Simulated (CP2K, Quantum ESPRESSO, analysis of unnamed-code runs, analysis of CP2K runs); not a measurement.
# SnO2 (P4_2/mnm):H_i (bond centre, by O), a ladder of methods on one cell (CP2K)

We place the charge-transition levels of H_i (bond centre, by O) in SnO2 (P4_2/mnm) with atom-centred orbitals, then repeat the energies at other levels of method to see what holds. Model: a cell of 72 host atoms with 1 H put in.

Method: CP2K Gaussian and plane waves DFT, PBEsol, SR-DZVP basis, GTH potentials; charged supercells in a uniform background, point-charge correction with alignment at far sites; the defect is named by its starting site, which the atom put in leaves on relaxing, at some charges or all; energies and band edges count from a defect-free reference that was run again at each level, in CP2K 2026.2.

**Measured values to reproduce.**

“Effect of Cu F Co-doping on the Properties of AgSnO2 Contact” (2019, pmc:6679235) quotes from earlier work for SnO2, rutile (undoped SnO2, literature value): band gap (band gap of intrinsic SnO2, quoted experimental value) 3.6 eV [Literature value cited in passing in the theory part; measurement method, temperature and …].

Report form: the programs' logs are mostly left out.

**1. The structure**

The cell holds 73 atoms: 24 Sn, 48 O and 1 H. Its edges and angles: a = 9.530 Å, b = 9.530 Å, c = 9.622 Å, α = 90.0°, β = 90.0°, γ = 90.0°. It derives from SnO2 (space group P4_2/mnm). Nearest the centre at fractional (0.325, 0.675, 0.503): H73 at 0.00 Å, Sn25 at 1.03 Å, O28 at 1.06 Å, O30 at 2.33 Å, O29 at 2.33 Å, O36 at 2.33 Å, O35 at 2.33 Å, Sn68 at 2.87 Å.

Screening for the image-charge correction: ε∞ = (4.78, 4.78, 4.97), ε0 = (13.78, 13.78, 10.42), from a response run on this crystal (DFPT, PBEsol, Quantum ESPRESSO) at that run's own cell.

The cell's shortest repeat is 9.5 Å.

The lattice is that of the generated start and is not relaxed at this level, so the cell is under some stress. The defect cells started from host positions that belonged to a slightly different cell and were relaxed from there (far atoms can keep part of that offset, which is not corrected); the defect-free reference was therefore run again, with its atoms relaxed in this cell from the symmetric sites after random displacements of about 0.02 Å, and all energies, band edges, site potentials and the largest displacements by state count from it. The distances above are those of the first positions.

**2. Band edges**

Levels are counted from the valence top, which comes from the defect-free supercell, zone centre alone; the energy of the host comes from the defect-free supercell at the defects' own k-points, so that the host's part of the sampling error cancels.

The reference run again (same program, basis, grids and k-point as the defect cells; input and log not shown here) gives a total energy of -23162.550 eV, 3.817 eV below the mismatched cell, a highest filled level at 4.792 eV and a lowest empty one at 5.567 eV on its own zero.

The gap at this level is 0.78 eV. The plane-wave run of the sampling test gives 0.91 eV with the same functional, on its own k-points and positions; whether basis, potentials, k-points or positions make the difference was not traced.

Test of the sampling: at the zone centre alone the host's energy lies 17 meV an atom above its value on a dense mesh of the primitive cell, both taken in plane waves, close enough for the relaxations, while formation energies at this sampling may be off by a tenth of an eV or more.

**3. Relaxing each charge state**

Each state starts from the atoms near the defect displaced at random, so that no symmetry of the ideal site is imposed. An odd electron count needs spin polarisation, and the total moment is held fixed to keep the state apart from its neighbours in spin. Charge 0 is shown in full.

defect.inp

```
&GLOBAL
  PROJECT defect
  RUN_TYPE GEO_OPT
  PRINT_LEVEL LOW
&END GLOBAL
&FORCE_EVAL
  METHOD QS
  &DFT
    BASIS_SET_FILE_NAME BASIS_MOLOPT
    POTENTIAL_FILE_NAME GTH_POTENTIALS
    UKS T
    MULTIPLICITY 2
    &MGRID
      CUTOFF 500
      REL_CUTOFF 45
      NGRIDS 5
    &END MGRID
    &QS
      METHOD GPW
      EPS_DEFAULT 1.0E-10
      EXTRAPOLATION USE_PREV_P
    &END QS
    &SCF
      SCF_GUESS ATOMIC
      EPS_SCF 1.0E-5
      MAX_SCF 150
      ADDED_MOS 16 16
      CHOLESKY OFF
      EPS_EIGVAL 1.0E-7
      &DIAGONALIZATION ON
        ALGORITHM STANDARD
      &END DIAGONALIZATION
      &MIXING ON
        METHOD BROYDEN_MIXING
        ALPHA 0.2
        BETA 1.5
        NBUFFER 8
      &END MIXING
      &SMEAR ON
        METHOD FERMI_DIRAC
        ELECTRONIC_TEMPERATURE [K] 116.045
        FIXED_MAGNETIC_MOMENT 1
      &END SMEAR
    &END SCF
    &XC
      &XC_FUNCTIONAL
        &GGA_X_PBE_SOL
        &END GGA_X_PBE_SOL
        &GGA_C_PBE_SOL
        &END GGA_C_PBE_SOL
      &END XC_FUNCTIONAL
    &END XC
    &PRINT
      &KPOINTS ON
      &END KPOINTS
      &MULLIKEN ON
        &EACH
          QS_SCF 0
          GEO_OPT 0
          CELL_OPT 0
          MD 0
        &END EACH
        ADD_LAST NUMERIC
      &END MULLIKEN
      &MO ON
        ENERGIES T
        OCCUPATION_NUMBERS T
        &EACH
          QS_SCF 0
          GEO_OPT 0
          CELL_OPT 0
          MD 0
        &END EACH
        ADD_LAST NUMERIC
      &END MO
      &E_DENSITY_CUBE ON
        STRIDE 2 2 2
        &EACH
          QS_SCF 0
          GEO_OPT 0
          CELL_OPT 0
          MD 0
        &END EACH
        ADD_LAST NUMERIC
      &END E_DENSITY_CUBE
      &V_HARTREE_CUBE ON
        STRIDE 2 2 2
        &EACH
          QS_SCF 0
          GEO_OPT 0
          CELL_OPT 0
          MD 0
        &END EACH
        ADD_LAST NUMERIC
      &END V_HARTREE_CUBE
    &END PRINT
  &END DFT
  &SUBSYS
    &CELL
      A 9.5296360000 0.0000000000 0.0000000000
      B 0.0000000000 9.5296360000 0.0000000000
      C 0.0000000000 0.0000000000 9.6224994000
      PERIODIC XYZ
    &END CELL
    &COORD
      Sn  2.3569346667 2.3731520694 1.5538799306
      Sn  -0.0424703333 -0.0460779306 -0.0973150694
      O   0.8865816667 3.8622940694 1.5423259306
      O   3.8202516667 0.8783390694 1.5418909306
      O   1.4348086667 1.4427070694 -0.0853460694
      O   3.2903126667 3.2966510694 -0.0850080694
      Sn  2.3930529621 2.3881916976 4.8004030292
      Sn  -0.0419473333 -0.0454579306 3.1826549306
      O   0.8879503373 3.9074193073 4.8041792357
      O   3.8299188306 0.8671590434 4.8697232288
      O   1.4346306667 1.4430370694 3.1946309306
      O   3.3355311532 3.3063586811 3.2082785579
      Sn  2.3573296667 2.3730230694 8.1139739306
      Sn  -0.0414393333 -0.0454719306 6.4621509306
      O   0.8856826667 3.8606980694 8.1028009306
      O   3.8200866667 0.8784050694 8.1016219306
      O   1.4330496667 1.4435660694 6.4740329306
      O   3.3252249958 3.2738543206 6.4471994282
      Sn  2.3473174218 7.1980043717 1.5887585997
      Sn  -0.0495013333 4.7801080694 -0.0966500694
      O   0.8876456667 8.6474510694 1.5422639306
      O   3.8484917030 5.6870954992 1.5718622811
      O   1.4567406667 6.2303590694 -0.0826950694
      O   3.3033746667 8.0868140694 -0.0830710694
      Sn  2.3235415659 7.1793163036 4.8504994027
      Sn  -0.0799194804 4.8109237832 3.2079760467
      O   0.9108756945 8.6772195732 4.8536076668
      O   3.8037913517 5.7000995668 4.8565345127
      O   1.4285394143 6.2304229734 3.1531985778
      O   3.2799692840 8.0650992789 3.1595220593
      Sn  2.3558700269 7.1698825060 8.1628542307
      Sn  -0.0288259329 4.8124460378 6.4318354546
      O   0.8873726667 8.6472030694 8.1016049306
      O   3.8387503337 5.7288885951 8.0723144541
      O   1.4689386803 6.2323990879 6.4307286025
      O   3.2603618603 8.1066118477 6.4682854328
      Sn  7.1771496667 2.3628770694 1.5571649306
      Sn  4.7598206667 -0.0363959306 -0.0966010694
      O   5.6770496667 3.8162930694 1.5444499306
      O   8.6613156667 0.8836410694 1.5422669306
      O   6.2421386667 1.4415660694 -0.0817510694
      O   8.0964386667 3.3019380694 -0.0814940694
      Sn  7.1772086667 2.3618560694 4.8369829306
      Sn  4.7499169580 -0.0786213040 3.1582189791
      O   5.6361606672 3.8105746515 4.7921009602
      O   8.6613746667 0.8833460694 4.8218659306
      O   6.2426436667 1.4412860694 3.1972749306
      O   8.0971056667 3.3019660694 3.1979789306
      Sn  7.1771456667 2.3617250694 8.1167169306
      Sn  4.7506943857 -0.0474466103 6.5103606552
      O   5.6740656667 3.8121930694 8.1031749306
      O   8.6614126667 0.8835420694 8.1022559306
      O   6.2427586667 1.4407480694 6.4772209306
      O   8.0963216667 3.3018730694 6.4780799306
      Sn  7.1651766667 7.1761890694 1.5555389306
      Sn  4.7726776667 4.7650420694 -0.0957230694
      O   5.6803256667 8.6490590694 1.5429559306
      O   8.6658936667 5.7181870694 1.5428659306
      O   6.2567366667 6.2318250694 -0.0847280694
      O   8.0979846667 8.0998630694 -0.0846990694
      Sn  7.1971067343 7.2105727627 4.8581773272
      Sn  4.7611253288 4.7242505631 3.2146542204
      O   5.6497465810 8.6350748527 4.7837053635
      O   8.6815016949 5.7247132617 4.8695630405
      O   6.2292512467 6.1940577263 3.1770486825
      O   8.0980766667 8.0996840694 3.1952699306
      Sn  7.1661956667 7.1770530694 8.1143819306
      Sn  4.7565808366 4.7327015343 6.5017552767
      O   5.6793596667 8.6485930694 8.1018659306
      O   8.6661416667 5.7183940694 8.1015189306
      O   6.2422568126 6.2594041625 6.5138072732
      O   8.0986716667 8.0998410694 6.4750839306
      H   3.0799172943 6.4547965932 4.7938212267
    &END COORD
    &KIND Sn
      BASIS_SET DZVP-MOLOPT-SR-GTH-q4
      POTENTIAL GTH-PBE-q4
    &END KIND
    &KIND O
      BASIS_SET DZVP-MOLOPT-SR-GTH-q6
      POTENTIAL GTH-PBE-q6
    &END KIND
    &KIND H
      BASIS_SET DZVP-MOLOPT-SR-GTH-q1
      POTENTIAL GTH-PBE-q1
    &END KIND
    &PRINT
      &ATOMIC_COORDINATES ON
      &END ATOMIC_COORDINATES
      &CELL ON
      &END CELL
    &END PRINT
  &END SUBSYS
  &PRINT
    &FORCES ON
    &END FORCES
  &END PRINT
&END FORCE_EVAL
&MOTION
  &GEO_OPT
    OPTIMIZER BFGS
    MAX_ITER 80
    MAX_FORCE [eV*angstrom^-1] 0.04
    RMS_FORCE [eV*angstrom^-1] 0.04
    MAX_DR 5.0E-2
    RMS_DR 3.0E-2
  &END GEO_OPT
  &PRINT
    &TRAJECTORY ON
    &END TRAJECTORY
    &CELL ON
    &END CELL
    &FORCES ON
    &END FORCES
    &RESTART OFF
    &END RESTART
    &RESTART_HISTORY OFF
    &END RESTART_HISTORY
  &END PRINT
&END MOTION
```

Started as:

```sh
$ OMP_NUM_THREADS=1 cp2k.psmp -i defect.inp -o defect.out
```

The job ended after 2.1 h (1 thread of Arm Neoverse V2, shared host; peak memory 2.9 GiB).

The trajectory file begins after the first move, so step 0 below is not the start; the moves count from the displaced start. The last entry is the final structure solved once more.

Step by step (22 of 26):

```csv
step,energy less that of the first step (eV)
0,0.0000
1,-1.9524
2,-2.7837
4,-3.5420
5,-3.9202
6,-4.2868
7,-4.4803
8,-4.8094
10,-5.2674
11,-5.3725
12,-5.4305
13,-5.4647
14,-5.4887
15,-5.5074
17,-5.5263
18,-5.5321
19,-5.5366
20,-5.5396
21,-5.5423
23,-5.5454
24,-5.5465
25,-5.5494
```

The atoms that moved most (Å, the mean shift of all atoms taken out):

| atom | dx | dy | dz | length |
| --- | --- | --- | --- | --- |
| H73 | 1.531 | 0.310 | 0.028 | 1.563 |
| O28 | 0.198 | 0.249 | -0.040 | 0.320 |
| O63 | -0.127 | -0.241 | 0.039 | 0.275 |
| Sn31 | -0.007 | -0.037 | -0.149 | 0.153 |
| O18 | -0.067 | 0.101 | -0.050 | 0.131 |
| O71 | -0.010 | -0.059 | -0.113 | 0.128 |
| Sn25 | -0.112 | 0.037 | -0.038 | 0.124 |
| O54 | -0.099 | 0.013 | -0.066 | 0.120 |

Neighbours of H73 at the end:

| atom | distance (Å) |
| --- | --- |
| O28 | 1.018 |
| O63 | 1.867 |
| O71 | 2.332 |
| O65 | 2.352 |
| Sn25 | 2.442 |
| O36 | 2.447 |
| O30 | 2.461 |
| Sn68 | 2.627 |
| Sn61 | 2.627 |
| Sn62 | 2.644 |

Energies on the run's own zero. States near gap, by row:

```csv
spin,k,band,energy (eV),filled by count
up,0,189,4.219,1
up,0,190,4.231,1
up,0,191,4.247,1
up,0,192,4.793,1
up,0,193,5.545,1
up,0,194,8.723,0
up,0,195,8.787,0
up,0,196,8.849,0
up,0,197,8.866,0
down,0,188,4.202,1
down,0,189,4.229,1
down,0,190,4.242,1
down,0,191,4.257,1
down,0,192,4.803,1
down,0,193,5.6,0
down,0,194,8.768,0
down,0,195,8.832,0
down,0,196,8.892,0
```

The states that were run, at the zone centre alone, on 1 thread of Arm Neoverse V2, shared host:

| charge | moment (μB) | outcome | structures computed | largest displacement of a host atom from its site (Å) | lowest empty less highest filled level (eV) | time |
| --- | --- | --- | --- | --- | --- | --- |
| +1 | 0 | converged | 24 | 0.33 | 0.78 | 57 min |
| −1 | 0 | converged | 27 | 0.33 | 3.18 | 63 min |
| 0 | 1 | converged | 26 | 0.33 | 0.05 | 2.1 h |

Against the host's sites the lattice moves most at charge −1 (0.33 Å); the smallest move among the states is 0.33 Å.

At charge −1, 0 and +1 the atom put in ends up to 1.56 Å from where it was put, so the defect's name tells the start alone.

**4. Corrections and levels**

A charged cell interacts with its images and the background. The point-charge term, screened by the static dielectric constant, takes that out, and the potential far from the defect is aligned with the host's. Chemical potentials: H (H2 molecule), O (O2 molecule) and Sn (alpha-Sn (diamond)), run alike.

By state, in eV; the first energy still holds the atoms taken out or put in:

```csv
charge,moment (μB),"energy over the host, electrons at the valence top",point-charge term,potential shift at far sites,its spread,correction
−1,0,-15.811,0.169,0.147,0.106,0.021
0,1,-16.606,0.000,-,-,0.000
+1,0,-17.373,0.169,0.003,0.086,0.172
```

Potentials at atomic sites for charge −1, some of the atoms; distances and the model charge refer to the site on which the defect was built:

| atom | distance from that site (Å) | potential less the host's (eV) | point-charge model (eV) |
| --- | --- | --- | --- |
| O28 | 1.013 | -0.953 | 0.852 |
| Sn62 | 2.933 | -0.138 | 0.073 |
| O18 | 3.434 | 0.048 | 0.034 |
| Sn44 | 3.831 | 0.132 | 0.005 |
| O33 | 4.424 | 0.121 | -0.045 |
| Sn8 | 4.739 | 0.100 | -0.036 |
| O72 | 5.140 | -0.043 | -0.030 |
| Sn55 | 5.206 | 0.178 | -0.060 |
| O59 | 5.717 | 0.109 | -0.072 |
| Sn2 | 6.486 | 0.188 | -0.088 |
| O41 | 7.276 | 0.094 | -0.094 |

Over the charge states the far sites scatter by a standard deviation of up to 0.11 eV about the model, a measure of how poorly the alignment is known.

Limit set by the element alone; other compounds of these elements are not counted. Chemical potentials from the elements' reference states: O 0.00 eV, Sn -4.47 eV, H 0.00 eV. Formation energies (O-rich), with the Fermi level at the valence top and at the conduction bottom (gap 0.78 eV):

| charge | at valence top (eV) | at conduction bottom (eV) | correction included (eV) |
| --- | --- | --- | --- |
| +1 | -1.68 | -0.90 | 0.17 |
| 0 | -1.08 | -1.08 | 0.00 |
| −1 | -0.26 | -1.04 | 0.02 |

| Fermi level (eV) | lowest formation energy (eV) |
| --- | --- |
| 0.00 | -1.68 |
| 0.07 | -1.60 |
| 0.14 | -1.53 |
| 0.21 | -1.46 |
| 0.28 | -1.39 |
| 0.35 | -1.32 |
| 0.42 | -1.25 |
| 0.49 | -1.18 |
| 0.56 | -1.11 |
| 0.63 | -1.08 |
| 0.71 | -1.08 |
| 0.78 | -1.08 |

Limit set by the element alone; other compounds of these elements are not counted. Chemical potentials from the elements' reference states: Sn 0.00 eV, O -2.23 eV, H 0.00 eV. Formation energies (Sn-rich), with the Fermi level at the valence top and at the conduction bottom (gap 0.78 eV):

| charge | at valence top (eV) | at conduction bottom (eV) | correction included (eV) |
| --- | --- | --- | --- |
| +1 | -1.68 | -0.90 | 0.17 |
| 0 | -1.08 | -1.08 | 0.00 |
| −1 | -0.26 | -1.04 | 0.02 |

Fermi level (eV), lowest formation energy (eV) and a bar from the least value:
```
     0.00      -1.68 
     0.07      -1.60 ####
     0.14      -1.53 #######
     0.21      -1.46 ###########
     0.28      -1.39 ##############
     0.35      -1.32 ##################
     0.42      -1.25 #####################
     0.49      -1.18 #########################
     0.56      -1.11 ############################
     0.63      -1.08 ##############################
     0.71      -1.08 ##############################
     0.78      -1.08 ##############################
```

So at this level: (+1/0) at 0.60 eV (0.77 without the correction) and (0/−1) at 0.82 eV (0.80 without the correction), in a gap of 0.78 eV. (0/−1) lies outside the gap, so the charge beyond is not the lowest at any Fermi level in the gap, within the error of the correction. Before or after the correction (+1/0) lies near a band edge or past it: the carrier may then sit in a band, where the correction doesn't apply, so this need not be the level of a bound state. At charge 0, 38 % of the majority spin lies within 4 Å of the centre, against 38 % for an even spread, which points to a carrier spread as in a band; the levels next to it are then no levels of a bound state. At the zone centre alone a defect band is sampled at one point, which in cells of this size can move these levels by tenths of an eV or more.

(Continued in part 2 of 2.)

[Logs are printed without paths, hosts, clocks, repeated set-up lines and the standing remarks that a program may print on its own settings, such as how far it seeks lower states.]

[Hosts, paths, dates, database ids (printed as entryN), source tags and the programs' standing remarks are cut or masked in the printed files.]

[For some hosts the program warned that the k-mesh of the response run may be too coarse for force constants and the static dielectric constant; such warnings are not shown here.]

[Charge tables in the logs are Mulliken or Hirshfeld populations, whose sizes and signs can differ; where basis functions stand at a vacancy, SIESTA counts their charge against the missing atom's valence.]

[In relaxation paths of CP2K, step 0 can be the structure after the first move, since the trajectory file begins there, and the last row can be the final structure solved once more.]

[This study's Quantum ESPRESSO runs used version 7.5.]
